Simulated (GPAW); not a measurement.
Consider CaFe2P2 (I4/mmm).

```
Fe Ca P
1.0
    -1.92750    1.92750    4.99250
     1.92750   -1.92750    4.99250
     1.92750    1.92750   -4.99250
Fe Ca P
2 1 2
Direct
  0.25000 0.75000 0.50000
  0.75000 0.25000 0.50000
  0.00000 0.00000 0.00000
  0.63570 0.63570 0.00000
  0.36430 0.36430 0.00000
```

Absorber: atom 1, with 4 P at 2.24 Å (distorted tetrahedral, site symmetry -4m2). Method: GPAW, LDA, excited-electron core hole (neutral cell), 10-atom cell with 5.5 Å between holes, 4×3×4 k points, dipole transitions, Gaussian full width 1.25 eV up to 4 eV, rising linearly to 3.5 eV at 25 eV.

Where do the maxima of the Fe K edge fall?

Main maxima up to 30 eV above the zero (height): 1.2 eV (0.46), 4.2 eV (0.67), 8.8 eV (1.36), 13.4 eV (1.34) and 19.3 eV (1.31). A K edge sees empty p states. The weak features of the first eV are p character mixed into the empty d bands; the main 4p edge lies above them. The total-energy difference is 7091.26 eV. The tabulated edge of the element is 7112 eV. The functional leaves an error in such absolute values: in the free atom LDA prices this hole 16.1 eV below PBE (computed apart), and PBE is itself good to a few eV.

The Fe K spectrum (energy from the lowest empty level; intensity scaled to a mean of 1 over the first 20 eV; polarised curves are means over the symmetry-equivalent atoms):

```csv
E (eV),isotropic,ε ⊥ c,ε ∥ c
-2.0,0.00,0.00,0.00
-1.0,0.01,0.01,0.02
0.0,0.20,0.14,0.31
1.0,0.45,0.39,0.56
2.0,0.36,0.36,0.37
3.0,0.36,0.31,0.46
4.0,0.65,0.57,0.81
5.0,0.62,0.64,0.57
6.0,0.60,0.61,0.60
7.0,0.90,0.87,0.97
8.0,1.25,1.16,1.43
9.0,1.36,1.26,1.56
10.0,1.18,1.17,1.20
11.0,1.11,1.18,0.95
12.0,1.22,1.32,1.01
13.0,1.33,1.42,1.16
14.0,1.33,1.36,1.27
15.0,1.31,1.22,1.49
16.0,1.31,1.15,1.64
17.0,1.28,1.21,1.44
18.0,1.27,1.33,1.15
19.0,1.30,1.44,1.02
20.0,1.29,1.46,0.95
21.0,1.22,1.37,0.93
22.0,1.18,1.25,1.03
23.0,1.22,1.22,1.21
24.0,1.32,1.26,1.44
25.0,1.45,1.32,1.72
26.0,1.59,1.41,1.96
27.0,1.76,1.59,2.09
28.0,1.93,1.84,2.13
29.0,2.10,2.07,2.15
30.0,2.20,2.21,2.17
31.0,2.19,2.24,2.10
```

The hole lies in one spin channel, while the script sums the empty states of both and takes the lower zero; where the two channels are split, this blurs and shifts the curve. Quadrupole 1s→3d transitions, which feed the pre-edge, are not in the dipole spectrum. The starting moments shrank to 0.00 μB or less, so this is hardly a magnetic state. The holes are only 5.5 Å apart, so the shape is probably not converged with cell size; no larger cell was run here. The mesh is coarse (0.38 Å⁻¹ between points), so small maxima may be mesh ripples. Lifetime broadening is put in by hand, and intensities beyond about 20 eV depend on it and on the partial waves. The structure is a published determination, not relaxed.

What the underlying runs cost (GPAW, LDA, spin-polarised, CaFe2P2, cutoff 430 eV), all on 2 MPI ranks of Arm Neoverse V2, shared host:

| run | atoms | k-mesh | spectrum's k-mesh | empty bands | core hole | wall time |
| --- | --- | --- | --- | --- | --- | --- |
| SCF | 5 | 6×6×6 | – | – | – | 55 s |
| core-level spectrum | 10 | 4×3×4 | 4×3×4 | 111 | XCH | 5.8 min |

[Banner, clock and machine lines of the logs are left out without a mark of their own.]

[Logs are printed without paths, hosts, clocks, repeated set-up lines and the standing remarks that a program may print on its own settings, such as how far it seeks lower states.]

[Hosts, paths, dates, database ids (printed as entryN), source tags and the programs' standing remarks are cut or masked in the printed files.]

[Lists of maxima count a maximum above −3 eV only where it reaches 4 % of the highest in the window and stands out from its surroundings by 2 % of it (1.5 % where it reaches 55 %); shoulders and weaker maxima are passed over, and of the rest the first, up to two pre-edge ones and the few strongest are named.]
